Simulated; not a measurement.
# hypothetical LaFeN2: parallel and opposed starts

Aim: find out whether hypothetical LaFeN2 carries moments, and which collinear order costs least.

Main program and level: unnamed code; PBE with U = 5.85 eV on Fe d; plane-wave spin-polarised DFT, collinear, default PAW files, relaxation of atoms and cell.

This is a report of a sequence of runs, with most program output left out.

In doubt: couplings from runs with rigid moments are approximate, which bears on exchange couplings and what follows from them.

## 1. The starting structure

The structure is orthorhombic, space group Amm2 (No. 38). Conventional cell: a = 3.620 Å, b = 4.714 Å, c = 6.197 Å, α = 90.00°, β = 90.00°, γ = 90.00°. Nearest to La lie 8 N at 2.66 to 2.75 Å. Nearest to Fe lie 4 N at 2.00 to 2.05 Å. Nearest to N lie 1 N at 1.48 Å and 2 Fe at 2.00 to 2.05 Å and 4 La at 2.66 to 2.75 Å. invented: LuFeC2 (Amm2) with N for C, La for Lu. Farther neighbours and most contacts between anions are not listed.

As a file:

```cif
data_structure
_symmetry_space_group_name_H-M 'Amm2'
_symmetry_Int_Tables_number 38
_cell_length_a 3.6197
_cell_length_b 4.7140
_cell_length_c 6.1973
_cell_angle_alpha 90.000
_cell_angle_beta 90.000
_cell_angle_gamma 90.000
_cell_volume 105.75
loop_
_atom_site_label
_atom_site_type_symbol
_atom_site_symmetry_multiplicity
_atom_site_Wyckoff_symbol
_atom_site_fract_x
_atom_site_fract_y
_atom_site_fract_z
_atom_site_occupancy
La1 La 2 a 0.00000 0.50000 0.49225 1
Fe1 Fe 2 b 0.50000 0.50000 0.89129 1
N1 N 4 e 0.50000 0.65655 0.20073 1
```

## 2. Coarse relaxation

Cell and atoms are relaxed together, until forces and stress fall under their thresholds.

input.yaml reads:

```yaml
crystal:
  lattice:
    - [3.619746, 0.0, 0.0]
    - [0.0, 2.35698, 3.098654]
    - [0.0, -2.35698, 3.098654]
  atoms:
    - { symbol: La, position: [0.0, 0.99224576, 0.99224576] }
    - { symbol: Fe, position: [0.5, 0.39129073, 0.39129073], spin: 4.0 }
    - { symbol: "N", position: [0.5, 0.8572814, 0.54418194] }
    - { symbol: "N", position: [0.5, 0.54418194, 0.8572814] }
magnetization:
  spin_polarized: true
kpoints:
  mp_grid: { grid: [6, 6, 6] }
hamiltonian:
  xc: pbe
  hubbard:
    sites: [{ species: Fe, l: d, u_eff: 5.85 }]
    projectors: ortho-atomic
scf:
  occupations: { method: fermi_dirac, width: 0.1 }
  lower_state_search: "off"
relax:
  adjacent_minimum: "off"
  f_tol: 0.05
  max_steps: 40
  cell: { stress_tol: 0.5 }
```

Launch:

```
$ dft run input.yaml --threads 2 --pin off --max-ram 5120MiB --backend cpu --events-out ev --progress --plain --runs-dir out
```

It took 89 s on 2 threads of Arm Neoverse V1, shared host; peak memory 0.53 GiB; 2.9 min of CPU time.

Relaxation path:

```csv
step,energy less that of the first step (eV),largest force component (eV/Å),pressure (GPa),volume (Å³)
1,0.0000,1.0684,10.57,52.87
2,-0.2120,0.5670,0.34,56.98
3,-0.2259,0.3876,0.07,57.01
4,-0.2344,0.1518,-0.30,56.85
5,-0.2373,0.0190,-0.01,56.80
6*,-0.2541,0.0203,0.40,56.80
7,-0.2545,0.0173,0.11,56.95
8*,-0.2550,0.0175,0.12,56.95
```

Relaxation steps marked * repeat the geometry before them on a plane-wave basis chosen anew for their cell, so energy and pressure can jump there.

The run keeps the 4 symmetry operations that it works with, so distortions that break them were not tested.

```csv
"conventional cell, symmetrised",before,after,change
a (Å),3.620,3.780,+4.4 %
b (Å),4.714,4.627,-1.8 %
c (Å),6.197,6.513,+5.1 %
volume (Å³/atom),13.22,14.24,+7.7 %
```

The atoms that moved most (Å, as changes of fractional coordinates times the final cell):

```csv
atom,dx,dy,dz,length
Fe2,0.000,0.000,0.113,0.113
La1,0.000,0.000,-0.096,0.096
N3,0.000,0.037,-0.009,0.038
N4,0.000,-0.037,-0.009,0.038
```

The relaxed structure:

```
La Fe N
1.0
     3.77951    0.00000    0.00000
     0.00000    2.31361    3.25644
     0.00000   -2.31361    3.25644
La Fe N
1 1 2
Direct
  0.00000 0.97747 0.97747
  0.50000 0.40870 0.40870
  0.50000 0.86393 0.53491
  0.50000 0.53491 0.86393
```

The relaxation ends with a largest force component of 0.017 eV/Å and a pressure of 0.12 GPa.

## 3. Relaxation

This relaxation starts from the cell in which the run before ended, with a plane-wave basis chosen for that cell.

input.yaml, the sections that differ from step 2:

```yaml
crystal:
  lattice:
    - [3.77951201, 0.0, 0.0]
    - [0.0, 2.31361385, 3.2564362]
    - [0.0, -2.31361385, 3.2564362]
  atoms:
    - { symbol: La, position: [0.0, 0.97746623, 0.97746623] }
    - { symbol: Fe, position: [0.5, 0.40869687, 0.40869687], spin: 4.0 }
    - { symbol: "N", position: [0.5, 0.86392566, 0.53491107] }
    - { symbol: "N", position: [0.5, 0.53491107, 0.86392566] }
kpoints:
  mp_grid: { grid: [8, 8, 8] }
relax:
  adjacent_minimum: "off"
  f_tol: 0.01
  max_steps: 60
  cell: {}
# magnetization, hamiltonian, scf: as in step 2
```

Wall time 4.6 min (2 threads); peak memory 0.72 GiB.

Step by step:

```csv
step,energy less that of the first step (eV),largest force component (eV/Å),pressure (GPa),volume (Å³)
1,0.0000,0.4574,0.84,56.95
2,-0.0142,0.1436,-0.01,58.65
3,-0.0326,0.0673,-0.11,58.28
4,-0.0333,0.0813,-0.51,58.50
5,-0.0354,0.0424,0.57,57.90
6,-0.0357,0.0126,0.00,58.20
7,-0.0357,0.0105,0.02,58.23
8,-0.0357,0.0023,0.00,58.25
9*,-0.0387,0.0024,0.07,58.25
10,-0.0386,0.0007,0.00,58.30
11*,-0.0388,0.0004,0.00,58.30
```

Relaxation steps marked * repeat the geometry before them on a plane-wave basis chosen anew for their cell, so energy and pressure can jump there.

The run keeps the 4 symmetry operations that it works with, so distortions that break them were not tested.

```csv
"conventional cell, symmetrised",before,after,change
a (Å),3.780,3.823,+1.2 %
b (Å),4.627,4.667,+0.9 %
c (Å),6.513,6.535,+0.3 %
volume (Å³/atom),14.24,14.58,+2.4 %
```

The atoms that moved most (Å, as changes of fractional coordinates times the final cell):

```csv
atom,dx,dy,dz,length
La1,0.000,0.000,-0.137,0.137
Fe2,0.000,0.000,0.057,0.057
N3,0.000,0.001,0.040,0.040
N4,0.000,-0.001,0.040,0.040
```

The relaxed structure:

```xyz
4
Lattice="3.8233 0.0000 0.0000 0.0000 2.3335 3.2675 0.0000 -2.3335 3.2675" Properties=species:S:1:pos:R:3 pbc="T T T"
La    0.0000    0.0000    6.2509
Fe    1.9116    0.0000    2.7275
N     1.9116    0.7689    4.6107
N     1.9116   -0.7689    4.6107
```

The relaxation ends with a largest force component of 3.9e-4 eV/Å and a pressure of 0.00 GPa.

## 4. Run 1 (ferro +)

The first start has every moment pointing the same way.

input.yaml, the sections that differ from step 3:

```yaml
crystal:
  lattice:
    - [3.82325298, 0.0, 0.0]
    - [0.0, 2.33349271, 3.26746783]
    - [0.0, -2.33349271, 3.26746783]
  atoms:
    - { symbol: La, position: [0.0, 0.95653922, 0.95653922] }
    - { symbol: Fe, position: [0.5, 0.41736975, 0.41736975], spin: 4.0 }
    - { symbol: "N", position: [0.5, 0.87029245, 0.54079841] }
    - { symbol: "N", position: [0.5, 0.54079841, 0.87029245] }
scf:
  occupations: { method: fermi_dirac, width: 0.1 }
checkpoint:
  write: ground.run
  compress: false
  write_wavefunctions: false
  write_every: 100000
# magnetization, kpoints, hamiltonian: as in step 3
# relax: removed
```

Run time: 2.5 min. Hardware: 2 threads; peak memory 1.5 GiB.

Site moment by atom:

```csv
atom,site moment (μB)
La1,-0.03
Fe2,2.57
N3,-0.01
N4,-0.01
```

The run ends ferromagnetic, with moments up to 2.57 μB.

## 5. Start 2: antiferro q=(1/2,1/2,1/2) +−

Wavevectors q are in fractions of the reciprocal vectors of the first cell as typed.

Now an order with opposed moments, at the same cutoff and smearing.

The shells start from the occupation matrices of the lowest run so far, in the hope that the orders share one orbital state.

The cell is doubled to 8 atoms to hold this order.

input.yaml reads:

```yaml
crystal:
  lattice:
    - [7.64650596, 0.0, 0.0]
    - [3.82325298, 2.33349271, 3.26746783]
    - [3.82325298, -2.33349271, 3.26746783]
  atoms:
    - { symbol: La, position: [0.04346078, 0.95653922, 0.95653922] }
    - { symbol: La, position: [0.54346078, 0.95653922, 0.95653922] }
    - { symbol: Fe, position: [0.83263025, 0.41736975, 0.41736975], spin: 4.0 }
    - { symbol: Fe, position: [0.33263025, 0.41736975, 0.41736975], spin: -4.0 }
    - { symbol: "N", position: [0.54445457, 0.87029245, 0.54079841] }
    - { symbol: "N", position: [0.04445457, 0.87029245, 0.54079841] }
    - { symbol: "N", position: [0.54445457, 0.54079841, 0.87029245] }
    - { symbol: "N", position: [0.04445457, 0.54079841, 0.87029245] }
magnetization:
  spin_polarized: true
kpoints:
  mp_grid: { grid: [4, 8, 8] }
hamiltonian:
  xc: pbe
  hubbard:
    occupation_matrices:
      a1_more:
        matrix:
          - [0.9382, 0.0, 0.0, 0.026, 0.0]
          - [0.0, 0.9921, 0.0, 0.0, 0.0]
          - [0.0, 0.0, 0.9418, 0.0, 0.0]
          - [0.026, 0.0, 0.0, 0.9473, 0.0]
          - [0.0, 0.0, 0.0, 0.0, 0.9644]
      a1_less:
        matrix:
          - [0.6419, 0.0, 0.0, -0.2712, 0.0]
          - [0.0, 0.0405, 0.0, 0.0, 0.0]
          - [0.0, 0.0, 0.1752, 0.0, 0.0]
          - [-0.2712, 0.0, 0.0, 0.1686, 0.0]
          - [0.0, 0.0, 0.0, 0.0, 0.9086]
    sites:
      - { site: 2, l: d, u_eff: 5.85, starting_ns: [{ spin: up, occupation_matrix: a1_more }, { spin: down, occupation_matrix: a1_less }] }
      - { site: 3, l: d, u_eff: 5.85, starting_ns: [{ spin: up, occupation_matrix: a1_less }, { spin: down, occupation_matrix: a1_more }] }
    projectors: ortho-atomic
scf:
  occupations: { method: fermi_dirac, width: 0.1 }
  lower_state_search: "off"
checkpoint:
  write: ground.run
  compress: false
  write_wavefunctions: false
  write_every: 100000
```

The job ended after 36 s (2 threads; peak memory 0.79 GiB).

Site moment by atom:

```csv
atom,site moment (μB)
La1,0.00
La2,0.00
Fe3,2.67
Fe4,-2.67
N5,0.00
N6,0.00
N7,0.00
N8,0.00
```

The program warns that the typed orbital occupations were not kept in this run.

The run ends antiferromagnetic, with moments up to 2.67 μB, 4.94 meV an atom above the first run in free energy.

## 6. Run 3 (antiferro q=(1/2,0,0) +−)

The density is converged from the given moments; the state reached depends on that start.

The shells start from the occupation matrices of the lowest run so far, in the hope that the orders share one orbital state.

The cell is doubled to 8 atoms to hold this order.

This run holds the same structure in another cell (b 5.544 → 4.015 Å, c 5.544 → 4.015 Å, α 49.8 → 71.1°, β 46.4 → 90.0°, γ 46.4 → 90.0°).

input.yaml, the sections that differ from step 5:

```yaml
crystal:
  lattice:
    - [7.64650596, 0.0, 0.0]
    - [0.0, 2.33349271, 3.26746783]
    - [0.0, -2.33349271, 3.26746783]
  atoms:
    - { symbol: La, position: [0.0, 0.95653922, 0.95653922] }
    - { symbol: La, position: [0.5, 0.95653922, 0.95653922] }
    - { symbol: Fe, position: [0.25, 0.41736975, 0.41736975], spin: 4.0 }
    - { symbol: Fe, position: [0.75, 0.41736975, 0.41736975], spin: -4.0 }
    - { symbol: "N", position: [0.25, 0.87029245, 0.54079841] }
    - { symbol: "N", position: [0.75, 0.87029245, 0.54079841] }
    - { symbol: "N", position: [0.25, 0.54079841, 0.87029245] }
    - { symbol: "N", position: [0.75, 0.54079841, 0.87029245] }
# magnetization, kpoints, hamiltonian, scf, checkpoint: as in step 5
```

Elapsed: 47 s, on 2 threads; peak memory 0.81 GiB.

Site moment by atom:

```csv
atom,site moment (μB)
La1,0.00
La2,0.00
Fe3,2.62
Fe4,-2.62
N5,0.00
N6,0.00
N7,0.00
N8,0.00
```

The program warns that the typed orbital occupations were not kept in this run.

The run ends antiferromagnetic, with moments up to 2.62 μB, 0.226 meV an atom below the first run in free energy.

## 7. Run 4 (antiferro q=(0,1/2,1/2) +−)

A self-consistent run from these starting moments shows which magnetic state they lead to.

The shells start from the occupation matrices of the lowest run so far, in the hope that the orders share one orbital state.

This order needs a doubled cell of 8 atoms.

This run holds the same structure in another cell (a 7.647 → 3.823 Å, b 4.015 → 8.030 Å, c 4.015 → 6.535 Å, α 71.1 → 35.5°).

input.yaml reads:

```yaml
crystal:
  lattice:
    - [3.82325298, 0.0, 0.0]
    - [0.0, 4.66698542, 6.53493566]
    - [0.0, 0.0, 6.53493566]
  atoms:
    - { symbol: La, position: [0.0, 0.0, 0.95653922] }
    - { symbol: La, position: [0.0, 0.5, 0.95653922] }
    - { symbol: Fe, position: [0.5, 0.0, 0.41736975], spin: 4.0 }
    - { symbol: Fe, position: [0.5, 0.5, 0.41736975], spin: -4.0 }
    - { symbol: "N", position: [0.5, 0.16474702, 0.54079841] }
    - { symbol: "N", position: [0.5, 0.66474702, 0.54079841] }
    - { symbol: "N", position: [0.5, 0.83525298, 0.87029245] }
    - { symbol: "N", position: [0.5, 0.33525298, 0.87029245] }
magnetization:
  spin_polarized: true
kpoints:
  mp_grid: { grid: [8, 4, 8] }
hamiltonian:
  xc: pbe
  hubbard:
    occupation_matrices:
      a1_more:
        matrix:
          - [0.9445, 0.0, 0.0, 0.0227, 0.0]
          - [0.0, 0.9923, 0.0, 0.0, 0.0]
          - [0.0, 0.0, 0.9468, 0.0, 0.0]
          - [0.0227, 0.0, 0.0, 0.9505, 0.0]
          - [0.0, 0.0, 0.0, 0.0, 0.9656]
      a1_less:
        matrix:
          - [0.597, 0.0, 0.0, -0.2871, 0.0]
          - [0.0, 0.0407, 0.0, 0.0, 0.0]
          - [0.0, 0.0, 0.1763, 0.0, 0.0]
          - [-0.2871, 0.0, 0.0, 0.1883, 0.0]
          - [0.0, 0.0, 0.0, 0.0, 0.905]
    sites:
      - { site: 2, l: d, u_eff: 5.85, starting_ns: [{ spin: up, occupation_matrix: a1_more }, { spin: down, occupation_matrix: a1_less }] }
      - { site: 3, l: d, u_eff: 5.85, starting_ns: [{ spin: up, occupation_matrix: a1_less }, { spin: down, occupation_matrix: a1_more }] }
    projectors: ortho-atomic
scf:
  occupations: { method: fermi_dirac, width: 0.1 }
  lower_state_search: "off"
checkpoint:
  write: ground.run
  compress: false
  write_wavefunctions: false
  write_every: 100000
```

The job ended after 54 s (2 threads; peak memory 0.84 GiB).

The run ends antiferromagnetic, with moments up to 2.67 μB, 6.71 meV an atom above the first run in free energy.

## 8. Start 5: ferro +

The same order again, its shells started from the orbital state of the lowest run.

input.yaml reads:

```yaml
crystal:
  lattice:
    - [3.82325298, 0.0, 0.0]
    - [0.0, 2.33349271, 3.26746783]
    - [0.0, -2.33349271, 3.26746783]
  atoms:
    - { symbol: La, position: [0.0, 0.95653922, 0.95653922] }
    - { symbol: Fe, position: [0.5, 0.41736975, 0.41736975], spin: 4.0 }
    - { symbol: "N", position: [0.5, 0.87029245, 0.54079841] }
    - { symbol: "N", position: [0.5, 0.54079841, 0.87029245] }
magnetization:
  spin_polarized: true
kpoints:
  mp_grid: { grid: [8, 8, 8] }
hamiltonian:
  xc: pbe
  hubbard:
    occupation_matrices:
      a1_more:
        matrix:
          - [0.9445, 0.0, 0.0, 0.0227, 0.0]
          - [0.0, 0.9923, 0.0, 0.0, 0.0]
          - [0.0, 0.0, 0.9468, 0.0, 0.0]
          - [0.0227, 0.0, 0.0, 0.9505, 0.0]
          - [0.0, 0.0, 0.0, 0.0, 0.9656]
      a1_less:
        matrix:
          - [0.597, 0.0, 0.0, -0.2871, 0.0]
          - [0.0, 0.0407, 0.0, 0.0, 0.0]
          - [0.0, 0.0, 0.1763, 0.0, 0.0]
          - [-0.2871, 0.0, 0.0, 0.1883, 0.0]
          - [0.0, 0.0, 0.0, 0.0, 0.905]
    sites:
      - { site: 1, l: d, u_eff: 5.85, starting_ns: [{ spin: up, occupation_matrix: a1_more }, { spin: down, occupation_matrix: a1_less }] }
    projectors: ortho-atomic
scf:
  occupations: { method: fermi_dirac, width: 0.1 }
  lower_state_search: "off"
checkpoint:
  write: ground.run
  compress: false
  write_wavefunctions: false
  write_every: 100000
```

Run time: 35 s. Hardware: 2 threads; peak memory 0.61 GiB.

The run ends ferromagnetic, with moments up to 2.57 μB.

It ends on the same state as the earlier run of this order.

## 9. Start 6: antiferro q=(1/2,1/2,1/2) +−

An open shell under U can end in several orbital states, so this order is run again from the occupation matrices of the lowest run so far.

input.yaml reads:

```yaml
crystal:
  lattice:
    - [7.64650596, 0.0, 0.0]
    - [3.82325298, 2.33349271, 3.26746783]
    - [3.82325298, -2.33349271, 3.26746783]
  atoms:
    - { symbol: La, position: [0.04346078, 0.95653922, 0.95653922] }
    - { symbol: La, position: [0.54346078, 0.95653922, 0.95653922] }
    - { symbol: Fe, position: [0.83263025, 0.41736975, 0.41736975], spin: 4.0 }
    - { symbol: Fe, position: [0.33263025, 0.41736975, 0.41736975], spin: -4.0 }
    - { symbol: "N", position: [0.54445457, 0.87029245, 0.54079841] }
    - { symbol: "N", position: [0.04445457, 0.87029245, 0.54079841] }
    - { symbol: "N", position: [0.54445457, 0.54079841, 0.87029245] }
    - { symbol: "N", position: [0.04445457, 0.54079841, 0.87029245] }
magnetization:
  spin_polarized: true
kpoints:
  mp_grid: { grid: [4, 8, 8] }
hamiltonian:
  xc: pbe
  hubbard:
    occupation_matrices:
      a1_more:
        matrix:
          - [0.9445, 0.0, 0.0, 0.0227, 0.0]
          - [0.0, 0.9923, 0.0, 0.0, 0.0]
          - [0.0, 0.0, 0.9468, 0.0, 0.0]
          - [0.0227, 0.0, 0.0, 0.9505, 0.0]
          - [0.0, 0.0, 0.0, 0.0, 0.9656]
      a1_less:
        matrix:
          - [0.597, 0.0, 0.0, -0.2871, 0.0]
          - [0.0, 0.0407, 0.0, 0.0, 0.0]
          - [0.0, 0.0, 0.1763, 0.0, 0.0]
          - [-0.2871, 0.0, 0.0, 0.1883, 0.0]
          - [0.0, 0.0, 0.0, 0.0, 0.905]
    sites:
      - { site: 2, l: d, u_eff: 5.85, starting_ns: [{ spin: up, occupation_matrix: a1_more }, { spin: down, occupation_matrix: a1_less }] }
      - { site: 3, l: d, u_eff: 5.85, starting_ns: [{ spin: up, occupation_matrix: a1_less }, { spin: down, occupation_matrix: a1_more }] }
    projectors: ortho-atomic
scf:
  occupations: { method: fermi_dirac, width: 0.1 }
  lower_state_search: "off"
checkpoint:
  write: ground.run
  compress: false
  write_wavefunctions: false
  write_every: 100000
```

The job ended after 34 s (2 threads; peak memory 0.79 GiB; 68 s of CPU time).

The run ends antiferromagnetic, with moments up to 2.67 μB, 4.94 meV an atom above the first run in free energy.

It ends on the same state as the earlier run of this order.

## 10. Energies of the orders

Lowest of the starts tried; no proof of the ground state. Ranking, by row:

```csv
typed order,final state,order kept,energy over the lowest (meV an atom),energy (meV a magnetic atom),largest moment (μB),net moment (μB a cell),atoms
"antiferro q=(1/2,0,0) +-",antiferromagnetic,yes,0,0,2.62,0,8
ferro +,ferromagnetic,yes,0.226,0.902,2.571,2.765,4
"antiferro q=(1/2,1/2,1/2) +-",antiferromagnetic,yes,5.166,20.66,2.671,0,8
"antiferro q=(0,1/2,1/2) +-",antiferromagnetic,yes,6.935,27.74,2.669,0,8
```

## 11. Against a Heisenberg model

Couplings from a run on the lowest state (rigid moments), for some of the shells:

```csv
pair,distance (Å),mean J (meV),range within the shell (meV)
Fe–Fe,3.82,-0.838,0
Fe–Fe,4.02,0.0711,0
Fe–Fe,4.67,-4.84,0
Fe–Fe,5.54,0.321,0
Fe–Fe,6.03,-0.833,0
Fe–Fe,6.53,1.38,0
Fe–Fe,7.57,-0.0630,0
Fe–Fe,7.65,-0.153,0
Fe–Fe,7.73,0.797,0
```

With E = −Σ J e·e over ordered pairs, summed pair by pair out to 11.39 Å, the orders cost (meV a magnetic atom):

```csv
typed order,self-consistent,from the couplings
"antiferro q=(1/2,0,0) +-",0.0,0.0
ferro +,0.9,5.9
"antiferro q=(1/2,1/2,1/2) +-",20.7,3.3
"antiferro q=(0,1/2,1/2) +-",27.7,18.5
```

## 12. Results

| Property | Result |
| --- | --- |
| lowest state found | antiferromagnetic (typed antiferro q=(1/2,0,0) +−) |
| largest site moment in that state | 2.62 μB |
| net moment a cell in that state | 0 μB |
| next state | ferromagnetic, 0.902 meV a magnetic atom higher |

What this shows: Of the runs that finished, the antiferromagnetic state from the start «antiferro q=(1/2,0,0) +−» lies lowest, with moments up to 2.62 μB, 0.90 meV a magnetic atom below the next, a ferromagnetic state. The two lowest states lie so close that the mesh, the functional or spin–orbit coupling could swap them. The moments on Fe change by no more than 4 % between the orders, so they keep their size. A coupling run on the lowest state with moments reads a negative rotation (-26 meV a cell at q = (0.00, 0.20, -0.30) of its cell, a point of a coarse mesh), so another order, collinear or not, may lie lower; for orders in the ranking the self-consistent energies outweigh this reading. Some runs did not keep the orbital occupations they were started from; how far that moves their energies was not tested. The couplings rank the orders otherwise than the self-consistent runs; why was not tested. These are free energies at a smearing of 0.1 eV. Over both relaxations the volume changed by +10.3 %. The shortest Fe–Fe distance went from 3.62 to 3.82 Å.

What this leaves open: Only free energies at a smearing of 0.1 eV are compared; with states at the Fermi level the differences shift at zero width. Only the starts of this study were tried, which is no proof of the ground state: further patterns and wavevectors are not in the ranking. The program's own search for lower states was off in the run that this rests on. The compound is invented; its stability against other structures was not tested.

[Logs and program files are shortened in this print: banners, set-up blocks, solver, clock and traceback lines can be left out without a mark of their own.]

[Logs are printed without paths, hosts, clocks, repeated set-up lines and the standing remarks that a program may print on its own settings, such as how far it seeks lower states.]

[Hosts, paths, dates, database ids (printed as entryN), source tags and the programs' standing remarks are cut or masked in the printed files.]

[Where a cell is said to come from a database of computed structures, the database is the Materials Project.]
